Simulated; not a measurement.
## ZnNi (Pm-3m): vibrational entropy S against temperature, fitted and tested on a withheld row

The database entry behind the starting cell is an old determination (1936), so it need not match the best structure at ambient conditions.

System: ZnNi (Pm-3m), 1 Zn and 1 Ni in the cell. Cell as run: a = 2.841, b = 2.841, c = 2.841 Å, angles 90.0, 90.0, 90.0°, 2 atoms. From the study “ZnNi (Pm-3m): from the cell to its phonons”.

Method: DFT PBEsol, scalar-relativistic, plane waves, PAW; PAW set soft_1. Settings shared by all rows: cutoff 420 eV, 16×16×16 k-mesh, 4×4×4 q-mesh, Methfessel-Paxton occupations, smearing width 0.2 eV, PAW set soft 1. This run has no spin polarisation, although Ni can carry a moment. The program's warnings: eigensolver not converged. The phonon runs are without spin polarisation, although Ni often carries a moment. A phonon run warned that its eigensolver left some bands unconverged in a pass. These are harmonic frequencies at zero temperature: anharmonic shifts, linewidths and thermal expansion are left out.

Harmonic thermodynamic functions per atom, from the density of states. Interpolated from a 4×4×4 q mesh.

Results; the value marked ? is withheld:

```csv
temperature (K),vibrational entropy S (J/mol-atom/K)
0,0.00
50,2.31
100,9.15
200,21.94
300,?
400,37.85
500,43.24
600,47.70
700,51.48
800,54.78
900,57.69
1000,60.30
```

**Question.** Fit the rows given and predict the vibrational entropy S at temperature = 300 K.

**Law.** At high temperature the harmonic entropy is S = 3R [ln(T/θ₀) + 1] + b/T², with kθ₀ the geometric mean of ħω, so S − 3R ln T is a straight line in 1/T² (3R = 24.943 J/(mol K), T in K). Only rows from 300 K up are used. In symbols, S − 3R ln T = c0 + c1 (10⁴/T²), with vibrational entropy S in J/mol-atom/K.

**Fit.** Least squares on 7 rows: the means are 0.026951 for 10⁴/T² and -111.872 for S − 3R ln T; the sums about the means are Sxx = 0.00210642 and Sxy = 0.0162365. So c1 = Sxy/Sxx = 7.7081 and c0 = -111.872 − c1 × 0.026951 = -112.08.

```
temperature (K)    10⁴/T²  S − 3R ln T  computed     fit  computed − fit
            400    0.0625    -111.5975     37.85  37.849           0.001
            500      0.04    -111.7735     43.24  43.242          -0.002
            600  0.027778    -111.8612     47.70  47.695           0.005
            700  0.020408    -111.9262     51.48  51.484          -0.004
            800  0.015625    -111.9569     54.78  54.777           0.003
            900  0.012346    -111.9849     57.69  57.690           0.000
           1000      0.01    -112.0029     60.30  60.300           0.000
```

The intercept is 3R (1 − ln θ₀), so θ₀ = exp(1 − c0/3R) = 243 K, or 169 cm⁻¹.

**Prediction.** At temperature = 300 K, 10⁴/T² = 0.11111, the fit gives S − 3R ln T = -111.2236, so the law predicts 31.048 J/mol-atom/K. The computed value is 31.04 J/mol-atom/K, 0.008 below the prediction (under 0.1 % of it). The row lies beyond the fitted rows, so this is an extrapolation.

Cost of the run (DFPT phonons, PBEsol, ZnNi, 2 atoms, k-mesh 16×16×16, cutoff 420 eV, q-mesh 4×4×4): 6.7 min of wall time on 4 threads of Arm Neoverse V2, shared host.

[Logs are printed without paths, hosts, clocks, repeated set-up lines and the standing remarks that a program may print on its own settings, such as how far it seeks lower states.]

[Hosts, paths, dates, database ids (printed as entryN), source tags and the programs' standing remarks are cut or masked in the printed files.]
